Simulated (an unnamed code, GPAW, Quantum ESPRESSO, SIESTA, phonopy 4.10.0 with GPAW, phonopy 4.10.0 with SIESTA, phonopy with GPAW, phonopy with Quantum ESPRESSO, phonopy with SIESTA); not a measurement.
# CsCl (Pm-3m): modes at Γ in several programs, part 2 of 2

Aim: the zone-centre modes of CsCl (Pm-3m) from the forces on displaced atoms, in more than one program.

Quantum ESPRESSO 7.5; DFT LDA, plane waves, GBRV ultrasoft pseudopotentials (first level; the others are named where they enter).

So far, highest optical zone-centre mode (no LO-TO term) (cm⁻¹): step 5 (force constants by phonopy, Quantum ESPRESSO LDA (own cell)) 112.

## Step 8: Force constants by phonopy, GPAW LDA (own cell)

Level of this step: DFT LDA, scalar-relativistic, plane waves, GPAW PAW setups (phonopy 4.10.0 with GPAW).

phonons.py reads:

```python
import numpy as np
import phonopy

ph = phonopy.load('phonopy_disp.yaml', produce_fc=False, is_nac=False)
f = np.load('forces.npy')
ph.forces = f - f.mean(axis=1, keepdims=True)
ph.produce_force_constants()
ph.symmetrize_force_constants()
ph.run_qpoints([[0, 0, 0]])
print('THz', np.round(ph.qpoints.frequencies[0], 3))
ph.set_irreps([0, 0, 0], degeneracy_tolerance=0.05)
ph.show_irreps()
```

The run is started by

```bash
$ python phonons.py
```

The log of the run:

```text
THz [-0.    -0.     0.     3.345  3.345  3.345]

-------------------------------
  Irreducible representations
-------------------------------
q-point: [0. 0. 0.]
Point group: m-3m
Point group at q-point: m-3m

Original rotation matrices:

     1         2         3         4         5         6
 --------  --------  --------  --------  --------  --------
  1  0  0  -1  0  0   0 -1  0   0  1  0  -1  0  0   1  0  0
  0  1  0   0 -1  0   1  0  0  -1  0  0   0 -1  0   0  1  0
  0  0  1   0  0 -1   0  0  1   0  0 -1   0  0  1   0  0 -1

     7         8         9        10        11        12
 --------  --------  --------  --------  --------  --------
  0  1  0   0 -1  0   1  0  0  -1  0  0   0 -1  0   0  1  0
 -1  0  0   1  0  0   0 -1  0   0  1  0  -1  0  0   1  0  0
  0  0  1   0  0 -1   0  0 -1   0  0  1   0  0 -1   0  0  1

    13        14        15        16        17        18
 --------  --------  --------  --------  --------  --------
 -1  0  0   1  0  0   0  1  0   0 -1  0   0  0  1   0  0 -1
  0  1  0   0 -1  0   1  0  0  -1  0  0   1  0  0  -1  0  0
  0  0 -1   0  0  1   0  0 -1   0  0  1   0  1  0   0 -1  0

    19        20        21        22        23        24
 --------  --------  --------  --------  --------  --------
  0  0  1   0  0 -1   0  0  1   0  0 -1   0  0  1   0  0 -1
  0 -1  0   0  1  0  -1  0  0   1  0  0   0  1  0   0 -1  0
  1  0  0  -1  0  0   0 -1  0   0  1  0  -1  0  0   1  0  0

    25        26        27        28        29        30
 --------  --------  --------  --------  --------  --------
  0  0 -1   0  0  1   0  0 -1   0  0  1   0  0 -1   0  0  1
  1  0  0  -1  0  0   0 -1  0   0  1  0  -1  0  0   1  0  0
  0 -1  0   0  1  0  -1  0  0   1  0  0   0  1  0   0 -1  0

    31        32        33        34        35        36
 --------  --------  --------  --------  --------  --------
  0  0 -1   0  0  1   0  1  0   0 -1  0   1  0  0  -1  0  0
[...]
37        38        39        40        41        42
 --------  --------  --------  --------  --------  --------
[...]
43        44        45        46        47        48
 --------  --------  --------  --------  --------  --------
[...]
Transformation matrix:

 1.000  0.000  0.000
 0.000  1.000  0.000
 0.000  0.000  1.000

Rotation matrices after transformation matrix:

     E         i        C4        S4       C4^2       sgh
 --------  --------  --------  --------  --------  --------
[...]
C4        S4       C4^2       sgh       C2        sgd
 --------  --------  --------  --------  --------  --------
[...]
C4^2       sgh       C2        sgd       C3        S6
 --------  --------  --------  --------  --------  --------
[...]
C2        sgd       C3        S6        C4        S4
 --------  --------  --------  --------  --------  --------
[...]
C3        S6        C2        sgd       C3        S6
 --------  --------  --------  --------  --------  --------
[...]
C4        S4        C3        S6        C4        S4
 --------  --------  --------  --------  --------  --------
[...]
0  1  0   0 -1  0   0  0  1   0  0 -1   0  0  1   0  0 -1
  1  0  0  -1  0  0   1  0  0  -1  0  0   0 -1  0   0  1  0

    C3        S6        C2        sgd       C3        S6
 --------  --------  --------  --------  --------  --------
  0 -1  0   0  1  0  -1  0  0   1  0  0   0 -1  0   0  1  0
  0  0  1   0  0 -1   0  0  1   0  0 -1   0  0 -1   0  0  1
 -1  0  0   1  0  0   0  1  0   0 -1  0   1  0  0  -1  0  0

    C2        sgd       C3        S6        C4        S4
 --------  --------  --------  --------  --------  --------
 -1  0  0   1  0  0   0  1  0   0 -1  0   1  0  0  -1  0  0
  0  0 -1   0  0  1   0  0 -1   0  0  1   0  0 -1   0  0  1
  0 -1  0   0  1  0  -1  0  0   1  0  0   0  1  0   0 -1  0

Character table:

  1 (  -0.000): T1u
    ( 3,   0.0) ( 3, 180.0) ( 1,   0.0) ( 1, 180.0) ( 1, 180.0) ( 1,   0.0)
    ( 1,   0.0) ( 1, 180.0) ( 1, 180.0) ( 1,   0.0) ( 1, 180.0) ( 1,   0.0)
    ( 1, 180.0) ( 1,   0.0) ( 1, 180.0) ( 1,   0.0) ( 0,   0.0) ( 0,   0.0)
    ( 1, 180.0) ( 1,   0.0) ( 0,   0.0) ( 0,   0.0) ( 1,   0.0) ( 1, 180.0)
    ( 0,   0.0) ( 0,   0.0) ( 1, 180.0) ( 1,   0.0) ( 0,   0.0) ( 0,   0.0)
    ( 1,   0.0) ( 1, 180.0) ( 0,   0.0) ( 0,   0.0) ( 1,   0.0) ( 1, 180.0)
    ( 0,   0.0) ( 0,   0.0) ( 1, 180.0) ( 1,   0.0) ( 0,   0.0) ( 0,   0.0)
    ( 1, 180.0) ( 1,   0.0) ( 0,   0.0) ( 0,   0.0) ( 1,   0.0) ( 1, 180.0)

  4 (   3.345): T1u
    ( 3,   0.0) ( 3, 180.0) ( 1,   0.0) ( 1, 180.0) ( 1, 180.0) ( 1,   0.0)
    ( 1,   0.0) ( 1, 180.0) ( 1, 180.0) ( 1,   0.0) ( 1, 180.0) ( 1,   0.0)
    ( 1, 180.0) ( 1,   0.0) ( 1, 180.0) ( 1,   0.0) ( 0,   0.0) ( 0,   0.0)
    ( 1, 180.0) ( 1,   0.0) ( 0,   0.0) ( 0,   0.0) ( 1,   0.0) ( 1, 180.0)
    ( 0,   0.0) ( 0,   0.0) ( 1, 180.0) ( 1,   0.0) ( 0,   0.0) ( 0,   0.0)
    ( 1,   0.0) ( 1, 180.0) ( 0,   0.0) ( 0,   0.0) ( 1,   0.0) ( 1, 180.0)
    ( 0,   0.0) ( 0,   0.0) ( 1, 180.0) ( 1,   0.0) ( 0,   0.0) ( 0,   0.0)
    ( 1, 180.0) ( 1,   0.0) ( 0,   0.0) ( 0,   0.0) ( 1,   0.0) ( 1, 180.0)
```

Numbers from this step:

```
highest optical zone-centre mode (no LO-TO term) : 111.6 cm⁻¹
lowest optical zone-centre mode                  : 111.6 cm⁻¹
```

No LO-TO term; unit eigenvectors of the mass-weighted matrix. Modes at Γ, with each element's share of the kinetic energy:

```csv
mode,frequency (cm⁻¹),symmetry,Cs %,Cl %
1,0.0,T1u,79,21
2,0.0,T1u,79,21
3,0.0,T1u,79,21
4,111.6,T1u,21,79
5,111.6,T1u,21,79
6,111.6,T1u,21,79
```

The highest optical mode goes from 111.9 cm⁻¹ in the first level to 111.6 cm⁻¹, in a cell 0.8 % larger.

## Step 9: Side by side: Quantum ESPRESSO LDA GBRV ultrasoft 40 (own cell) and GPAW LDA 600 (own cell)

Modes are matched by rank at each shared wavevector, so modes of unlike symmetry can be paired where their order differs.

Numbers from this step:

```
root-mean-square difference : 0.27 cm⁻¹
largest difference          : 0.27 cm⁻¹
```

Mode numbers are those of the first run; the acoustic modes at Γ are left out. Frequencies side by side, by row:

```csv
q (reciprocal lattice),mode,Quantum ESPRESSO LDA GBRV ultrasoft 40 (own cell) (cm⁻¹),GPAW LDA 600 (own cell) (cm⁻¹)
0 0 0,4,111.9,111.6
0 0 0,5,111.9,111.6
0 0 0,6,111.9,111.6
```

The largest difference on the solved modes is 0.27 cm⁻¹, 0.24 % of the first level's highest frequency.

## Step 10: The level's own cell, SIESTA LDA DZP

A level has its own equilibrium cell, which is sought here; levels that aren't relaxed below take the first one's cell. Strictly confined atomic orbitals (DZP) keep the basis small; forces then carry an error of the basis and a ripple from the real-space grid.

This step: DFT LDA, numerical atomic orbitals (DZP), PseudoDojo norm-conserving pseudopotentials converted to PSML (SIESTA 5.4.2).

relax.py reads:

```python
import os
import numpy as np
from ase.io import read, write
from ase.units import Rydberg
from ase.calculators.siesta import Siesta
from ase.calculators.siesta.parameters import Species
from ase.constraints import FixSymmetry
from ase.optimize import BFGS
from ase.filters import FrechetCellFilter

def calculator(label):
    return Siesta(label='siesta', directory=label, command='mpirun -n 4 siesta < PREFIX.fdf > PREFIX.out', xc='PW92', basis_set='DZP',
                  energy_shift=0.005 * Rydberg, mesh_cutoff=800 * Rydberg, spin='non-polarized', pseudo_path=os.path.abspath('pseudo'), symlink_pseudos=True,
                  species=[Species(symbol=e, basis_set='DZP', pseudopotential=e + '.psml') for e in ['Cs', 'Cl']],
                  fdf_arguments={'kgrid.MonkhorstPack': ['6 0 0 0.0', '0 6 0 0.0', '0 0 6 0.0'], 'SCF.DM.Tolerance': 1e-6, 'MaxSCFIterations': 200, 'SCF.MustConverge': True,
                                 'ElectronicTemperature': '0.01 eV', 'SCF.Mixer.Weight': 0.2, 'SCF.Mixer.History': 8, 'Diag.ParallelOverK': True,
                                 'Grid.CellSampling': ['0.5 0.5 0.0', '0.5 0.0 0.5', '0.0 0.5 0.5']})

atoms = read('POSCAR')
atoms.set_constraint(FixSymmetry(atoms, symprec=1e-3))
atoms.calc = calculator('relax')
opt = BFGS(FrechetCellFilter(atoms), trajectory='relax.traj')
if not opt.run(fmax=0.002, steps=80):
    raise RuntimeError('relaxation not converged')
print('cell', atoms.cell.cellpar().round(4), 'volume per atom', round(atoms.get_volume() / len(atoms), 4))
```

POSCAR reads:

```
Cs Cl
 1.0000000000000000
     3.9627694999999985    0.0000000000000000    0.0000000000000000
     0.0000000000000000    3.9627694999999985    0.0000000000000000
     0.0000000000000000    0.0000000000000000    3.9627694999999985
 Cs  Cl 
   1   1
Direct
  0.0000000000000000  0.0000000000000000  0.0000000000000000
  0.5000000000000000  0.5000000000000000  0.5000000000000000
```

The run is started by

```bash
$ python relax.py
```

The log of the run:

```text
[clock times left out]
Step          Energy          fmax
BFGS:    0    -1087.048238        0.192616
BFGS:    1    -1087.049730        0.170960
BFGS:    2    -1087.055233        0.000119
cell [ 4.0116  4.0116  4.0116 90.     90.     90.    ] volume per atom 32.2782
```

The steps of the relaxation:

```csv
step,energy less that of the first step (eV),volume (Å³)
1,0.0000,62.23
2,-0.0015,62.49
3,-0.0070,64.56
```

```csv
"conventional cell, symmetrised",before,after,change
a (Å),3.963,4.012,+1.2 %
b (Å),3.963,4.012,+1.2 %
c (Å),3.963,4.012,+1.2 %
volume (Å³/atom),31.11,32.28,+3.7 %
```

The relaxed structure:

```
Cs Cl
1.0
     4.01156    0.00000    0.00000
     0.00000    4.01156    0.00000
     0.00000    0.00000    4.01156
Cs Cl
1 1
Cartesian
  0.0000 0.0000 0.0000
  2.0058 2.0058 2.0058
```

Numbers from this step:

```
volume per atom : 32.28 Å³
```

Its volume is 3.7 % above that of the first level.

## Step 11: Displaced cells, SIESTA LDA DZP (own cell)

forces.py reads:

```python
import os
import numpy as np
from ase.io import read, write
from ase.units import Rydberg
from ase.calculators.siesta import Siesta
from ase.calculators.siesta.parameters import Species
from glob import glob

def calculator(label):
    return Siesta(label='siesta', directory=label, command='mpirun -n 4 siesta < PREFIX.fdf > PREFIX.out', xc='PW92', basis_set='DZP',
                  energy_shift=0.005 * Rydberg, mesh_cutoff=800 * Rydberg, spin='non-polarized', pseudo_path=os.path.abspath('pseudo'), symlink_pseudos=True,
                  species=[Species(symbol=e, basis_set='DZP', pseudopotential=e + '.psml') for e in ['Cs', 'Cl']],
                  fdf_arguments={'kgrid.MonkhorstPack': ['6 0 0 0.0', '0 6 0 0.0', '0 0 6 0.0'], 'SCF.DM.Tolerance': 1e-6, 'MaxSCFIterations': 200, 'SCF.MustConverge': True,
                                 'ElectronicTemperature': '0.01 eV', 'SCF.Mixer.Weight': 0.2, 'SCF.Mixer.History': 8, 'Diag.ParallelOverK': True,
                                 'Grid.CellSampling': ['0.5 0.5 0.0', '0.5 0.0 0.5', '0.0 0.5 0.5']})

forces = []
for name in sorted(glob('POSCAR-*')):
    atoms = read(name, format='vasp')
    atoms.calc = calculator(name.replace('POSCAR', 'disp'))
    forces.append(atoms.get_forces())
    print(name, 'energy', round(atoms.get_potential_energy(), 6), 'eV  largest force', round(float(abs(forces[-1]).max()), 5), 'eV/A', flush=True)
np.save('forces.npy', np.array(forces))
```

POSCAR reads:

```
Cs Cl
 1.0000000000000000
     4.0115596000000018    0.0000000000000000    0.0000000000000000
     0.0000000000000000    4.0115596000000018    0.0000000000000000
     0.0000000000000000    0.0000000000000000    4.0115596000000018
 Cs  Cl 
   1   1
Direct
  0.0000000000000000  0.0000000000000000  0.0000000000000000
  0.5000000000000000  0.5000000000000000  0.5000000000000000
```

displace.py reads:

```python
import phonopy
from phonopy.interface.calculator import read_crystal_structure, write_supercells_with_displacements

cell, info = read_crystal_structure('POSCAR', interface_mode='vasp')
ph = phonopy.Phonopy(cell, supercell_matrix=[1, 1, 1], primitive_matrix='P')
ph.generate_displacements(distance=0.02)
write_supercells_with_displacements('vasp', ph.supercell, ph.supercells_with_displacements)
ph.save('phonopy_disp.yaml')
print(len(ph.supercells_with_displacements), 'displaced supercells of', len(ph.supercell), 'atoms')
```

The run is started by

```bash
$ python displace.py
$ python forces.py
```

The log of the run:

```text
POSCAR-001 energy -1087.054944 eV  largest force 0.02899 eV/A
POSCAR-002 energy -1087.054938 eV  largest force 0.02939 eV/A
```

Worked out from the results:

- net force left over, by displaced cell: 3.00e-5, 4.20e-4 eV/Å

The largest force component is 0.029 eV/Å.

## Step 12: From forces to phonons, SIESTA LDA DZP (own cell)

phonons.py is that of step 8.

The run is started by

```bash
$ python phonons.py
```

The log of the run:

```text
THz [-0.     0.     0.     3.563  3.563  3.563]

-------------------------------
  Irreducible representations
-------------------------------
q-point: [0. 0. 0.]
Point group: m-3m
Point group at q-point: m-3m

Original rotation matrices:

     1         2         3         4         5         6
 --------  --------  --------  --------  --------  --------
  1  0  0  -1  0  0   0 -1  0   0  1  0  -1  0  0   1  0  0
  0  1  0   0 -1  0   1  0  0  -1  0  0   0 -1  0   0  1  0
  0  0  1   0  0 -1   0  0  1   0  0 -1   0  0  1   0  0 -1

     7         8         9        10        11        12
 --------  --------  --------  --------  --------  --------
[...]
13        14        15        16        17        18
 --------  --------  --------  --------  --------  --------
[...]
37        38        39        40        41        42
[...]
43        44        45        46        47        48
[...]
Transformation matrix:

 1.000  0.000  0.000
 0.000  1.000  0.000
 0.000  0.000  1.000

[...]
C4        S4       C4^2       sgh       C2        sgd
[...]
C4^2       sgh       C2        sgd       C3        S6
[...]
C2        sgd       C3        S6        C4        S4
[...]
C3        S6        C2        sgd       C3        S6
[...]
C4        S4        C3        S6        C4        S4
[...]
C3        S6        C2        sgd       C3        S6
 --------  --------  --------  --------  --------  --------
[...]
C2        sgd       C3        S6        C4        S4
 --------  --------  --------  --------  --------  --------
[...]
0  0 -1   0  0  1   0  0 -1   0  0  1   0  0 -1   0  0  1
  0 -1  0   0  1  0  -1  0  0   1  0  0   0  1  0   0 -1  0

Character table:

  1 (  -0.000): T1u
    ( 3,   0.0) ( 3, 180.0) ( 1,   0.0) ( 1, 180.0) ( 1, 180.0) ( 1,   0.0)
    ( 1,   0.0) ( 1, 180.0) ( 1, 180.0) ( 1,   0.0) ( 1, 180.0) ( 1,   0.0)
    ( 1, 180.0) ( 1,   0.0) ( 1, 180.0) ( 1,   0.0) ( 0,   0.0) ( 0,   0.0)
[...]
4 (   3.563): T1u
[...]
( 0,   0.0) ( 0,   0.0) ( 1, 180.0) ( 1,   0.0) ( 0,   0.0) ( 0,   0.0)
    ( 1, 180.0) ( 1,   0.0) ( 0,   0.0) ( 0,   0.0) ( 1,   0.0) ( 1, 180.0)
```

Worked out from the results:

```yaml
highest_optical_zone_centre_mode_no_lo_to_term: 118.8 cm⁻¹
lowest_optical_zone_centre_mode: 118.8 cm⁻¹
```

No LO-TO term; unit eigenvectors of the mass-weighted matrix. The modes at Γ (shares of kinetic energy by element, %):

```csv
mode,frequency (cm⁻¹),symmetry,Cs %,Cl %
1,0.0,T1u,79,21
2,0.0,T1u,79,21
3,0.0,T1u,79,21
4,118.8,T1u,21,79
5,118.8,T1u,21,79
6,118.8,T1u,21,79
```

The highest optical mode goes from 112 cm⁻¹ in the first level to 119 cm⁻¹, in a cell 3.7 % larger.

## Step 13: The two compared: Quantum ESPRESSO LDA GBRV ultrasoft 40 (own cell) and SIESTA LDA DZP (own cell)

Worked out from the results:

| Property | Result |
| --- | --- |
| root-mean-square difference | 6.99 cm⁻¹ |
| largest difference | 6.99 cm⁻¹ |

Optical modes, paired by symmetry label. Frequencies side by side, by row:

```csv
q (reciprocal lattice),mode,Quantum ESPRESSO LDA GBRV ultrasoft 40 (own cell) (cm⁻¹),SIESTA LDA DZP (own cell) (cm⁻¹)
0 0 0,4,111.9,118.8
0 0 0,5,111.9,118.8
0 0 0,6,111.9,118.8
```

The largest difference on the solved modes is 7.0 cm⁻¹, 6.2 % of the first level's highest frequency, on a mode that goes from 112 to 119 cm⁻¹.

## Step 14: The ladder

Results are set side by side.

Optical modes at the zone centre, no LO-TO term. Levels:

```csv
level,volume (Å³/atom),highest (cm⁻¹),median (cm⁻¹),lowest optical (cm⁻¹),imaginary modes
Quantum ESPRESSO LDA GBRV ultrasoft 40 (own cell),31.11,111.9,111.9,111.9,0
GPAW LDA 600 (own cell),31.37,111.6,111.6,111.6,0
SIESTA LDA DZP (own cell),32.28,118.8,118.8,118.8,0
```

The highest mode spans 111.6 to 118.8 cm⁻¹ over the rows.

## Step 15: Results

| Property | Result |
| --- | --- |
| space group after relaxation | Pm-3m |
| highest and lowest optical mode, Quantum ESPRESSO LDA GBRV ultrasoft 40 (own cell) | 112 and 112 cm⁻¹ |
| highest and lowest optical mode, GPAW LDA 600 (own cell) | 112 and 112 cm⁻¹ |
| highest and lowest optical mode, SIESTA LDA DZP (own cell) | 119 and 119 cm⁻¹ |
| highest optical zone-centre mode (no LO-TO term) (first level) | 111.9 cm⁻¹ |

**Reading.** With Quantum ESPRESSO LDA the optical modes of CsCl at the zone centre lie at 112 cm⁻¹, so it is stable at Γ. Without the LO-TO term the highest polar mode is the transverse one. Each in its own relaxed cell, GPAW LDA 600 misses Quantum ESPRESSO LDA GBRV ultrasoft 40 by 0.24 %, and SIESTA LDA DZP, the farthest, misses it by 6.2 % of its highest frequency (root mean square). GPAW LDA 600 (own cell) and SIESTA LDA DZP (own cell) stand 6.5 % apart by the same measure. Where modes are paired by rank, a crossing of modes can hide larger changes than these shares show. No row of the table has an imaginary mode at the zone centre; other wavevectors were not solved. No LO-TO term was added to the displaced-cell results, so polar modes near Γ lack their splitting. These are harmonic frequencies at zero temperature: anharmonic shifts and linewidths and thermal expansion are left out. Spin-orbit coupling is left out, which can matter for the heavy elements here. The unnamed code's run uses PAW files made for PBE under another functional.

[Host names and launcher messages were left out of these logs when they were recorded.]

[Logs are printed without paths, hosts, clocks, repeated set-up lines and the standing remarks that a program may print on its own settings, such as how far it seeks lower states.]

[Hosts, paths, dates, database ids (printed as entryN), source tags and the programs' standing remarks are cut or masked in the printed files.]
